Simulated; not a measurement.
# V_Al in AlN (P6_3mc), charge 0

Wanted: the geometry of V_Al at charge 0 in AlN (P6_3mc), and the states that it brings. We take a cell of 72 host atoms with 1 Al taken out.

Method: plane-wave PAW DFT, r2SCAN; relaxation and single points of a defect supercell.

## Step 1: The starting structure

The cell holds 71 atoms: 35 Al and 36 N. Its edges and angles: a = 9.320 Å, b = 9.320 Å, c = 9.956 Å, α = 90.0°, β = 90.0°, γ = 120.0°. It derives from AlN (space group P6_3mc). Nearest the centre at fractional (0.444, 0.556, 0.500): N11 at 1.89 Å, N42 at 1.89 Å, N34 at 1.89 Å, N39 at 1.90 Å, Al9 at 3.07 Å, Al40 at 3.07 Å, Al33 at 3.07 Å, Al13 at 3.07 Å.

As a file:

```xyz
71
Lattice="9.3196 0.0000 0.0000 -4.6598 8.0710 0.0000 0.0000 0.0000 9.9565" Properties=species:S:1:pos:R:3 pbc="T T T"
Al    1.5533    0.8968    2.4852
Al    0.0000    1.7936    4.9743
N     1.5533    0.8968    4.3848
N     0.0000    1.7936    1.8957
Al    1.5533    0.8968    7.4634
Al    0.0000    1.7936    9.9525
N     1.5533    0.8968    9.3631
N     0.0000    1.7936    6.8739
Al    0.0000    3.5871    2.4852
Al   -1.5533    4.4839    4.9743
N     0.0000    3.5871    4.3848
N    -1.5533    4.4839    1.8957
Al    0.0000    3.5871    7.4634
Al   -1.5533    4.4839    9.9525
N     0.0000    3.5871    9.3631
N    -1.5533    4.4839    6.8739
Al   -1.5533    6.2774    2.4852
Al   -3.1065    7.1742    4.9743
N    -1.5533    6.2774    4.3848
N    -3.1065    7.1742    1.8957
Al   -1.5533    6.2774    7.4634
Al   -3.1065    7.1742    9.9525
N    -1.5533    6.2774    9.3631
N    -3.1065    7.1742    6.8739
Al    4.6598    0.8968    2.4852
Al    3.1065    1.7936    4.9743
N     4.6598    0.8968    4.3848
N     3.1065    1.7936    1.8957
Al    4.6598    0.8968    7.4634
Al    3.1065    1.7936    9.9525
N     4.6598    0.8968    9.3631
N     3.1065    1.7936    6.8739
Al    3.1065    3.5871    2.4852
N     3.1065    3.5871    4.3848
N     1.5533    4.4839    1.8957
Al    3.1065    3.5871    7.4634
Al    1.5533    4.4839    9.9525
N     3.1065    3.5871    9.3631
N     1.5533    4.4839    6.8739
Al    1.5533    6.2774    2.4852
Al    0.0000    7.1742    4.9743
N     1.5533    6.2774    4.3848
N     0.0000    7.1742    1.8957
Al    1.5533    6.2774    7.4634
Al    0.0000    7.1742    9.9525
N     1.5533    6.2774    9.3631
N     0.0000    7.1742    6.8739
Al    7.7663    0.8968    2.4852
Al    6.2130    1.7936    4.9743
N     7.7663    0.8968    4.3848
N     6.2130    1.7936    1.8957
Al    7.7663    0.8968    7.4634
Al    6.2130    1.7936    9.9525
N     7.7663    0.8968    9.3631
N     6.2130    1.7936    6.8739
Al    6.2130    3.5871    2.4852
Al    4.6598    4.4839    4.9743
N     6.2130    3.5871    4.3848
N     4.6598    4.4839    1.8957
Al    6.2130    3.5871    7.4634
Al    4.6598    4.4839    9.9525
N     6.2130    3.5871    9.3631
N     4.6598    4.4839    6.8739
Al    4.6598    6.2774    2.4852
Al    3.1065    7.1742    4.9743
N     4.6598    6.2774    4.3848
N     3.1065    7.1742    1.8957
Al    4.6598    6.2774    7.4634
Al    3.1065    7.1742    9.9525
N     4.6598    6.2774    9.3631
N     3.1065    7.1742    6.8739
```

The host's dielectric constants go in as inputs: (4.49, 4.49, 4.72) for the electrons alone, (8.15, 8.15, 9.65) with the ions, computed on the host (DFPT, PBEsol, on the r2SCAN cell), and a cell off the functional's own equilibrium shifts the ionic part.

The cell's shortest repeat is 9.3 Å.

Spin is on, and the cell's moment is fixed at 3 μB.

## Step 2: Relaxation, r2SCAN

Random displacements of about 0.05 Å break the site symmetry at the start, so that the relaxation can reach a distorted minimum if there is one. Forces are taken at one point at (¼, ¼, ¼). The moment is locked at 3 μB to get this spin state; other moments, where tried, are runs of their own.

q0_M3.relax/input.yaml

```yaml
crystal:
  lattice:
    - [9.31956554, 9.0e-08, 0.0]
    - [-4.65978284, 8.07098046, 0.0]
    - [0.0, 0.0, 9.95647772]
  atoms:
    - { symbol: Al, position: [0.22222222, 0.11111111, 0.24960167] }
    - { symbol: Al, position: [0.11111111, 0.22222222, 0.49960167] }
    - { symbol: "N", position: [0.22222222, 0.11111111, 0.44039833] }
    - { symbol: "N", position: [0.11111111, 0.22222222, 0.19039833] }
    - { symbol: Al, position: [0.22222222, 0.11111111, 0.74960167] }
    - { symbol: Al, position: [0.11111111, 0.22222222, 0.99960167] }
    - { symbol: "N", position: [0.22222222, 0.11111111, 0.94039833] }
    - { symbol: "N", position: [0.11111111, 0.22222222, 0.69039833] }
    - { symbol: Al, position: [0.22222222, 0.44444444, 0.24960167] }
    - { symbol: Al, position: [0.11111111, 0.55555556, 0.49960167] }
    - { symbol: "N", position: [0.22222222, 0.44444444, 0.44039833] }
    - { symbol: "N", position: [0.11111111, 0.55555556, 0.19039833] }
    - { symbol: Al, position: [0.22222222, 0.44444444, 0.74960167] }
    - { symbol: Al, position: [0.11111111, 0.55555556, 0.99960167] }
    - { symbol: "N", position: [0.22222222, 0.44444444, 0.94039833] }
    - { symbol: "N", position: [0.11111111, 0.55555556, 0.69039833] }
    - { symbol: Al, position: [0.22222222, 0.77777778, 0.24960167] }
    - { symbol: Al, position: [0.11111111, 0.88888889, 0.49960167] }
    - { symbol: "N", position: [0.22222222, 0.77777778, 0.44039833] }
    - { symbol: "N", position: [0.11111111, 0.88888889, 0.19039833] }
    - { symbol: Al, position: [0.22222222, 0.77777778, 0.74960167] }
    - { symbol: Al, position: [0.11111111, 0.88888889, 0.99960167] }
    - { symbol: "N", position: [0.22222222, 0.77777778, 0.94039833] }
    - { symbol: "N", position: [0.11111111, 0.88888889, 0.69039833] }
    - { symbol: Al, position: [0.55555556, 0.11111111, 0.24960167] }
    - { symbol: Al, position: [0.44444444, 0.22222222, 0.49960167] }
    - { symbol: "N", position: [0.55555556, 0.11111111, 0.44039833] }
    - { symbol: "N", position: [0.44444444, 0.22222222, 0.19039833] }
    - { symbol: Al, position: [0.55555556, 0.11111111, 0.74960167] }
    - { symbol: Al, position: [0.44444444, 0.22222222, 0.99960167] }
    - { symbol: "N", position: [0.55555556, 0.11111111, 0.94039833] }
    - { symbol: "N", position: [0.44444444, 0.22222222, 0.69039833] }
    - { symbol: Al, position: [0.55555556, 0.44444444, 0.24960167] }
    - { symbol: "N", position: [0.55555556, 0.44444444, 0.44039833] }
    - { symbol: "N", position: [0.44444444, 0.55555556, 0.19039833] }
    - { symbol: Al, position: [0.55555556, 0.44444444, 0.74960167] }
    - { symbol: Al, position: [0.44444444, 0.55555556, 0.99960167] }
    - { symbol: "N", position: [0.55555556, 0.44444444, 0.94039833] }
    - { symbol: "N", position: [0.44444444, 0.55555556, 0.69039833] }
    - { symbol: Al, position: [0.55555556, 0.77777778, 0.24960167] }
    - { symbol: Al, position: [0.44444444, 0.88888889, 0.49960167] }
    - { symbol: "N", position: [0.55555556, 0.77777778, 0.44039833] }
    - { symbol: "N", position: [0.44444444, 0.88888889, 0.19039833] }
    - { symbol: Al, position: [0.55555556, 0.77777778, 0.74960167] }
    - { symbol: Al, position: [0.44444444, 0.88888889, 0.99960167] }
    - { symbol: "N", position: [0.55555556, 0.77777778, 0.94039833] }
    - { symbol: "N", position: [0.44444444, 0.88888889, 0.69039833] }
    - { symbol: Al, position: [0.88888889, 0.11111111, 0.24960167] }
    - { symbol: Al, position: [0.77777778, 0.22222222, 0.49960167] }
    - { symbol: "N", position: [0.88888889, 0.11111111, 0.44039833] }
    - { symbol: "N", position: [0.77777778, 0.22222222, 0.19039833] }
    - { symbol: Al, position: [0.88888889, 0.11111111, 0.74960167] }
    - { symbol: Al, position: [0.77777778, 0.22222222, 0.99960167] }
    - { symbol: "N", position: [0.88888889, 0.11111111, 0.94039833] }
    - { symbol: "N", position: [0.77777778, 0.22222222, 0.69039833] }
    - { symbol: Al, position: [0.88888889, 0.44444444, 0.24960167] }
    - { symbol: Al, position: [0.77777778, 0.55555556, 0.49960167] }
    - { symbol: "N", position: [0.88888889, 0.44444444, 0.44039833] }
    - { symbol: "N", position: [0.77777778, 0.55555556, 0.19039833] }
    - { symbol: Al, position: [0.88888889, 0.44444444, 0.74960167] }
    - { symbol: Al, position: [0.77777778, 0.55555556, 0.99960167] }
    - { symbol: "N", position: [0.88888889, 0.44444444, 0.94039833] }
    - { symbol: "N", position: [0.77777778, 0.55555556, 0.69039833] }
    - { symbol: Al, position: [0.88888889, 0.77777778, 0.24960167] }
    - { symbol: Al, position: [0.77777778, 0.88888889, 0.49960167] }
    - { symbol: "N", position: [0.88888889, 0.77777778, 0.44039833] }
    - { symbol: "N", position: [0.77777778, 0.88888889, 0.19039833] }
    - { symbol: Al, position: [0.88888889, 0.77777778, 0.74960167] }
    - { symbol: Al, position: [0.77777778, 0.88888889, 0.99960167] }
    - { symbol: "N", position: [0.88888889, 0.77777778, 0.94039833] }
    - { symbol: "N", position: [0.77777778, 0.88888889, 0.69039833] }
  host:
    repeats: [3, 3, 2]
    atoms:
      - { symbol: Al, position: [0.66666667, 0.33333333, 0.49920333] }
      - { symbol: Al, position: [0.33333333, 0.66666667, 0.99920333] }
      - { symbol: "N", position: [0.66666667, 0.33333333, 0.88079667] }
      - { symbol: "N", position: [0.33333333, 0.66666667, 0.38079667] }
basis:
  ecutwfc: 500
  xc_grid: 2
hamiltonian:
  xc: r2scan
  pseudopotentials: { kind: paw, paw: { folder: soft_1 } }
kpoints:
  mp_grid: { grid: [1, 1, 1], shift: [0.25, 0.25, 0.25] }
magnetization:
  spin_polarized: true
  initial_magnetization: 3
  spin_locking: { lock_magnetization: hard }
scf:
  occupations: { method: fixed }
  max_iter: 100
output:
  forces: true
  charged_corrections:
    epsilon: [4.49, 4.49, 4.72]
    static_epsilon: [8.15, 8.15, 9.65]
    defect_position: [0.444444, 0.555556, 0.499602]
relax:
  f_tol: 0.02
  max_steps: 80
  random_displacement: { amplitude: 0.05, seed: 5767 }
checkpoint:
  write: "../q0_M3.relax.run"
  compress: false
  write_wavefunctions: true
  write_every: 100000
```

Launch:

```
$ dft run input.yaml --threads 4 --pin off --max-ram 15073MiB --backend cpu --events-out ev --progress --plain --runs-dir out
```

Numbers of over 12 decimals in the logs are rounded to 6 here.

Log:

```text
[... repeated set-up lines and file paths are left out, and long positions are rounded to six places ...]
Warning: This run holds its total moment fixed (magnetization.spin_locking.lock_magnetization: hard) and mixes its density by anderson or broyden (scf.mixing.algorithm, typed or taken by auto). [...]
Engine: dft, aarch64-unknown-linux-gnu
Pseudopotentials: kind: paw
Pseudopotential: Al, paw, valence charge 3, recommended cutoff 500 eV (meta_gga), soft_1/Al.paw
Pseudopotential: N, paw, valence charge 5, recommended cutoff 500 eV (meta_gga), soft_1/N.paw
Functional definition: r2SCAN
  parameter k0 = 0.174
  parameter k1 = 0.065
  parameter a1 = 4.9479
  exchange = r2scan_x(k0 = k0, k1 = k1, a1 = a1)
  correlation = r2scan_c
Crystal: 71 atoms, lattice volume = 748.907 Å³
Basis set: ecut = 500 eV, 18913 PW (Γ), exchange–correlation on 144×144×150 points (8 copies of the dense FFT grid, shifted against one another)
Bands: 215, of which v1, the nominal top of the filled ones, is band 143 counted from 1 (142 counted from 0)
Symmetry: 1 space group operations
k-points: 1
Non-local potential: Al, projectors of the file, l = 0: 2, l = 1: 2, l = 2: 1
Non-local potential: N, projectors of the file, l = 0: 2, l = 1: 2, l = 2: 1
PAW form: soft (Blöchl's): semilocal exchange-correlation on the pseudo side does not see the compensation charge
PAW frozen core: Al, regenerated for the run's functional (the file was generated under x = pbe(κ = 0.804, μ = 0.219515), c = pbe(β = 0.066725))
PAW frozen core: N, regenerated for the run's functional (the file was generated under x = pbe(κ = 0.804, μ = 0.219515), c = pbe(β = 0.066725))
PAW one-centre angular grid: Al, 302 points (default); XC on 160 Gauss nodes
PAW one-centre angular grid: N, 302 points (default); XC on 160 Gauss nodes
Initial density: superposition of atomic densities (chi_scale 0.1, normalization cell, long waves kept (reshape's long-wave potential 0.16 eV rms))
Starting moments: Σ|m| = 3 μB on 71 of 71 sites
Initial wavefunctions: pseudopotential atomic-orbital guess
Functional: x = r2scan, c = r2scan; τ floored in thin density (d = 2e-4 eV/Å³)
SCF iter   1: F=—  HF=-32907.536322 eV  |F-HF|=—  |Δ(HF+E_count)|=         —  Δρ=6.92e-2 (↑6.68e-2 ↓6.92e-2)  dr2=1.61e2  dr2_τ=4.74e0  dr2_m=1.47e0  M=3.000 μB ∫|m|=3.035 μB  β_m=1.20  ethr=3.10e-3  ⟨swp⟩=5.0  Hψ=1395  notcnv=0  defer=132
preconditioner: auto → Resta (q_TF=auto, 2.323 Å⁻¹)  ε∞=3.3  [insulator: Δε(μ)=0.803 eV  Ē_g=15.012 eV  n_scr=144 (ndim 8)  ℏωp=22.9 eV  f_vac=0.000  ε∞_Penn≈3.3]
spin=Collinear: Resta preconditioning applied to the charge; magnetization (m = ρ↑ − ρ↓) channel mixes plain (no charge-response kernel on spin).
SCF iter   2: F=—  HF=-32877.008566 eV  |F-HF|=—  |Δ(HF+E_count)|=    3.05e1  Δρ=3.50e-2 (↑3.50e-2 ↓3.48e-2)  dr2=4.42e1  dr2_τ=3.65e-1  dr2_m=9.05e-3  M=3.000 μB ∫|m|=3.300 μB  β_m=1.20  ethr=3.10e-3  ⟨swp⟩=3.0  Hψ=751  notcnv=0  defer=136  κ⁻¹=1.0e0(r=1)
SCF iter   3: F=—  HF=-32873.004341 eV  |F-HF|=—  |Δ(HF+E_count)|=    4.00e0  Δρ=1.78e-2 (↑1.78e-2 ↓1.76e-2)  dr2=5.92e0  dr2_τ=6.17e-2  dr2_m=1.26e-2  M=3.000 μB ∫|m|=3.382 μB  β_m=1.20  ethr=3.10e-3  ⟨swp⟩=2.0  Hψ=742  notcnv=0  defer=137  κ⁻¹=6.8e-2(r=2)
SCF iter   4: F=—  HF=-32873.661690 eV  |F-HF|=—  |Δ(HF+E_count)|=   6.57e-1  Δρ=1.17e-2 (↑1.16e-2 ↓1.17e-2)  dr2=2.08e0  dr2_τ=2.95e-2  dr2_m=2.25e-3  M=3.000 μB ∫|m|=3.368 μB  β_m=1.20  ethr=2.08e-3  ⟨swp⟩=2.0  Hψ=305  notcnv=0  defer=140  κ⁻¹=6.9e-3(r=3)
SCF iter   5: F=—  HF=-32873.827031 eV  |F-HF|=—  |Δ(HF+E_count)|=   1.65e-1  Δρ=2.39e-3 (↑1.98e-3 ↓2.39e-3)  dr2=7.59e-2  dr2_τ=2.13e-3  dr2_m=6.42e-3  M=3.000 μB ∫|m|=3.336 μB  β_m=1.20  ethr=7.29e-4  ⟨swp⟩=2.5  Hψ=552  notcnv=0  defer=138  κ⁻¹=6.7e-4(r=4)
SCF iter   6: F=—  HF=-32873.843613 eV  |F-HF|=—  |Δ(HF+E_count)|=   1.66e-2  Δρ=1.47e-3 (↑1.15e-3 ↓1.47e-3)  dr2=3.97e-2  dr2_τ=5.18e-4  dr2_m=1.06e-3  M=3.000 μB ∫|m|=3.347 μB  β_m=1.20  ethr=2.66e-5  ⟨swp⟩=2.5  Hψ=545  notcnv=0  defer=141  κ⁻¹=1.8e-4(r=5)
SCF iter   7: F=—  HF=-32873.843937 eV  |F-HF|=—  |Δ(HF+E_count)|=   3.24e-4  Δρ=6.78e-4 (↑6.78e-4 ↓6.28e-4)  dr2=7.44e-3  dr2_τ=1.96e-4  dr2_m=1.71e-4  M=3.000 μB ∫|m|=3.351 μB  β_m=1.20  ethr=1.39e-5  ⟨swp⟩=3.0  Hψ=557  notcnv=0  defer=141  κ⁻¹=9.9e-5(r=6)
SCF iter   8: F=—  HF=-32873.845680 eV  |F-HF|=—  |Δ(HF+E_count)|=   1.74e-3  Δρ=5.03e-4 (↑4.11e-4 ↓5.03e-4)  dr2=3.66e-3  dr2_τ=7.05e-5  dr2_m=1.79e-4  M=3.000 μB ∫|m|=3.349 μB  β_m=1.20  ethr=2.61e-6  ⟨swp⟩=2.0  Hψ=543  notcnv=0  defer=141  κ⁻¹=1.0e-5(r=7)
SCF iter   9: F=—  HF=-32873.846179 eV  |F-HF|=—  |Δ(HF+E_count)|=   4.98e-4  Δρ=2.35e-4 (↑2.18e-4 ↓2.35e-4)  dr2=8.19e-4  dr2_τ=1.17e-5  dr2_m=1.74e-5  M=3.000 μB ∫|m|=3.349 μB  β_m=1.20  ethr=1.29e-6  ⟨swp⟩=2.0  Hψ=556  notcnv=0  defer=141  κ⁻¹=2.8e-6(r=8)
SCF iter  10: F=—  HF=-32873.846421 eV  |F-HF|=—  |Δ(HF+E_count)|=   2.42e-4  Δρ=1.03e-4 (↑8.21e-5 ↓1.03e-4)  dr2=1.80e-4  dr2_τ=3.50e-6  dr2_m=9.84e-6  M=3.000 μB ∫|m|=3.347 μB  β_m=1.20  ethr=2.87e-7  ⟨swp⟩=2.0  Hψ=544  notcnv=0  defer=141  κ⁻¹=3.4e-6(r=8)
[...]
relax step   4: F+E_penalty+E_count = -32876.34163429 eV  Δ(F+E_penalty+E_count) = -5.150e-3 eV  max|allowed force component| = 1.522e-1 eV/Å  Δτ_max = 0.0482 Å  (9 SCF iters, dr2 threshold 2.55e-6 eV, accepted)
relax step   5: F+E_penalty+E_count = -32876.34365338 eV  Δ(F+E_penalty+E_count) = -2.019e-3 eV  max|allowed force component| = 1.049e-1 eV/Å  Δτ_max = 0.0246 Å  (10 SCF iters, dr2 threshold 1.45e-6 eV, accepted)
relax step   6: F+E_penalty+E_count = -32876.34690169 eV  Δ(F+E_penalty+E_count) = -3.248e-3 eV  max|allowed force component| = 4.117e-2 eV/Å  Δτ_max = 0.0134 Å  (8 SCF iters, dr2 threshold 5.23e-6 eV, accepted)
[...]
relax step   7: F+E_penalty+E_count = -32876.34748683 eV  Δ(F+E_penalty+E_count) = -5.851e-4 eV  max|allowed force component| = 3.851e-3 eV/Å  Δτ_max = 0.0037 Å  (9 SCF iters, accepted)
NSCF: frozen V_eff on 1 k-points
the band table was solved once a step of the walk had ended and its energy, with any forces and stress, was formed, with the checks that follow a solve (2407 applications of the Hamiltonian). They found nothing against the state; [...]
iter 1 solved again at ethr=2.52e-11 eV; its pass at ethr=3.10e-3 eV (dr2=7.18e-8 eV) is discarded
SCF iter   1: F=—  HF=-32876.347487 eV  |F-HF|=—  |Δ(HF+E_count)|=         —  Δρ=2.10e-6 (↑1.43e-6 ↓2.10e-6)  dr2=7.19e-8  dr2_τ=1.21e-9  dr2_m=4.73e-9  M=3.000 μB ∫|m|=3.344 μB  β_m=1.20  ethr=2.52e-11  ⟨swp⟩=1.0  Hψ=1200  notcnv=0
SCF iter   2: F=-32876.347487 eV  HF=-32876.347487 eV  |F-HF|=2.02e-8  |Δ(HF+E_count)|=   9.90e-9  Δρ=1.53e-6 (↑1.00e-6 ↓1.53e-6)  dr2=5.15e-8  dr2_τ=3.17e-10  dr2_m=1.35e-9  M=3.000 μB ∫|m|=3.344 μB  ethr=2.52e-11  ⟨swp⟩=3.0  Hψ=961  notcnv=0
SCF 8 converged in 2 iterations: F = -32876.347487 eV  dr2 = 5.15e-8
NSCF: frozen V_eff on 1 k-points
the band table was solved once a step of the walk had ended and its energy, with any forces and stress, was formed, with the checks that follow a solve (1603 applications of the Hamiltonian). They found nothing against the state; [...]
SCF converged after 2 iterations
Stability not checked: this state was not tested for a lower state beside it, because the mixer in use, unlike msr1, does not test its closes by its own steps (another_mixer; see scf.mixing.algorithm and scf.lower_state_search)
Magnetization: 3.0000 μB (144.0000 up, 141.0000 down)
Absolute magnetization: 3.3499 μB (∫|ρ↑−ρ↓|, with the PAW one-centre terms)
Spin contamination: 0.0299 ħ² per cell (⟨S²⟩ above its minimum at these occupations)
Per-site moments (μB) at R_I (Å): [(-1.8179540731447845e-5, 0.777627), (-0.000354909, 0.769623), (0.00098359, 0.772537), [... 68 left out ...]
Free energy (F): -32876.347487 eV
Harris-Foulkes:  -32876.347487 eV  (|F-HF|=2.02e-8)
Internal energy: -32876.347487 eV  (E = F + TS)
E sigma→0 (E₀):  -32876.347487 eV
Fermi energy:    7.026285 (↑ 6.439547, ↓ 7.026285) eV
--- Per-component energies (eV) ---
  E_band       = 327.374736
  E_kinetic    = 5644.182592
  E_local      = -7766.141165  (includes V_loc(G=0)·N_el)
  E_nonlocal   = 1565.974860
  E_hartree    = 2872.687576
  E_xc         = -3426.098554
  E_vxc        = -4204.358786  (∫ρ·V_xc dr)
  E_paw        = -21304.377707  (= ΣΔE_a)
  E_vpaw       = -882.495047  (= ΣTr[D̂ρ^β])
  E_aug_tail   = 0.000342  (compensation charges beyond the density's cutoff)
  E_vtau       = 224.836942  (kinetic-family band-sum trace: ∫τ·v_τ [+ j·A + Jᵃ·Aᵃ] dr)
  E_ewald      = -10459.407314
  E_core_change = -3.168116  (= ΣΔE_core)
  E_smearing   = -0.000000  (= −TS)
  E_closure    = -0.000000  (closes the sum)
  Σ components = -32876.347487   (vs F -32876.347487, Δ=0.00e0)
--- Forces (eV/Å), atoms counted from 1 ---
  atom   1  Al     0.00164371     0.00006160    -0.00128382
  atom   2  Al     0.00031733     0.00308082     0.00045701
  [... 6 atoms left out ...]
  atom   9  Al     0.00174138     0.00068291     0.00354626
  [... 1 atom left out ...]
  atom  11  N     -0.00080704    -0.00027323    -0.00020114
  [... 1 atom left out ...]
  atom  13  Al    -0.00313780    -0.00181446     0.00068266
  [... 19 atoms left out ...]
  atom  33  Al     0.00096863     0.00027424    -0.00150152
  atom  34  N      0.00059512    -0.00050065     0.00030374
  [... 1 atom left out ...]
  atom  36  Al    -0.00073494     0.00046456    -0.00041887
  [... 2 atoms left out ...]
  atom  39  N      0.00093692    -0.00025467    -0.00015871
  atom  40  Al     0.00112784    -0.00373020     0.00338390
  [... 1 atom left out ...]
  atom  42  N     -0.00010121     0.00169967     0.00012169
  [... 1 atom left out ...]
  atom  44  Al    -0.00073679     0.00366718     0.00107874
  [... 27 atoms left out ...]
  max |Σ_I F_I| component: 1.14e-2 eV/Å
--- Band table (eV) ---
  k-point 0 ↑: bands = ["-9.0566", "-8.7607", "-8.7125", "-8.6076", [... 207 left out ...] "17.5927", "17.6446", "17.7195", "17.7569"]
  k-point 0 ↓: bands = ["-8.9915", "-8.7016", "-8.6257", "-8.5218", [... 207 left out ...] "17.6291", "17.7418", "17.7880", "17.8405"]
--- Relaxed structure (7 steps of the walk, 7 accepted, 0 SCFs on fresh bases) ---
  F+E_penalty+E_count = -32876.34748683 eV   max|allowed force component| = 3.851e-3 eV/Å
  atoms:
    - { symbol: Al, position: [0.221943, 0.111000, 0.249252] }
    - { symbol: Al, position: [0.110115, 0.218349, 0.501393] }
    [... 6 atoms left out ...]
    - { symbol: Al, position: [0.223393, 0.444985, 0.245781] }
    [... 1 atom left out ...]
    - { symbol: N, position: [0.197634, 0.432621, 0.433508] }
    [... 1 atom left out ...]
    - { symbol: Al, position: [0.219877, 0.443081, 0.747970] }
    [... 19 atoms left out ...]
    - { symbol: Al, position: [0.554249, 0.444976, 0.248129] }
    - { symbol: N, position: [0.564869, 0.434259, 0.435233] }
    [... 1 atom left out ...]
    - { symbol: Al, position: [0.556081, 0.443049, 0.747697] }
    [... 2 atoms left out ...]
    - { symbol: N, position: [0.444147, 0.554931, 0.706799] }
    - { symbol: Al, position: [0.554266, 0.775930, 0.245889] }
    [... 1 atom left out ...]
    - { symbol: N, position: [0.566473, 0.801369, 0.433568] }
    [... 1 atom left out ...]
    - { symbol: Al, position: [0.556038, 0.779249, 0.748067] }
    [... 27 atoms left out ...]
```

Wall time 3.1 min (4 threads of Arm Neoverse V2, shared host); peak memory 2.6 GiB.

Relaxation path:

```csv
step,energy less that of the first step (eV),largest force component (eV/Å)
1,0.0000,1.9444
2,-1.8651,1.0089
3,-2.4900,0.2020
4,-2.4952,0.1522
5,-2.4972,0.1049
6,-2.5004,0.0412
7,-2.5010,0.0039
```

The atoms that moved most (Å, from the sites as typed, ahead of the random displacement, the mean shift of all atoms taken out):

```
atom      dx      dy      dz  length
 N11  -0.170  -0.093  -0.067   0.205
 N42  -0.004   0.193  -0.066   0.204
 N34   0.138  -0.080  -0.049   0.167
 N39   0.004  -0.003   0.165   0.165
Al10  -0.018   0.030   0.026   0.044
Al41  -0.034  -0.001   0.026   0.043
 Al9   0.012   0.007  -0.036   0.039
 Al2   0.013  -0.029   0.020   0.037
```

The largest force component ends at 0.0039 eV/Å, within the tolerance of 0.02 eV/Å. The energy fell by 2.50 eV, counted from the randomly displaced start.

Neighbours of the ideal centre at the end:

```csv
atom,distance (Å)
N34,2.053
N39,2.063
N42,2.090
N11,2.098
Al36,3.062
Al44,3.063
Al13,3.066
Al33,3.071
Al40,3.089
Al9,3.093
N35,3.104
Al57,3.107
Al26,3.111
Al65,3.120
Al41,3.123
Al10,3.128
```

[end of part 1 of 2]

[Logs are printed without paths, hosts, clocks, repeated set-up lines and the standing remarks that a program may print on its own settings, such as how far it seeks lower states.]

[Hosts, paths, dates, database ids (printed as entryN), source tags and the programs' standing remarks are cut or masked in the printed files.]

[A defect's name tells the site on which it was built; relaxed atoms can leave that site.]

[For some hosts the program warned that the k-mesh of the response run may be too coarse for force constants and the static dielectric constant; such warnings are not shown here.]
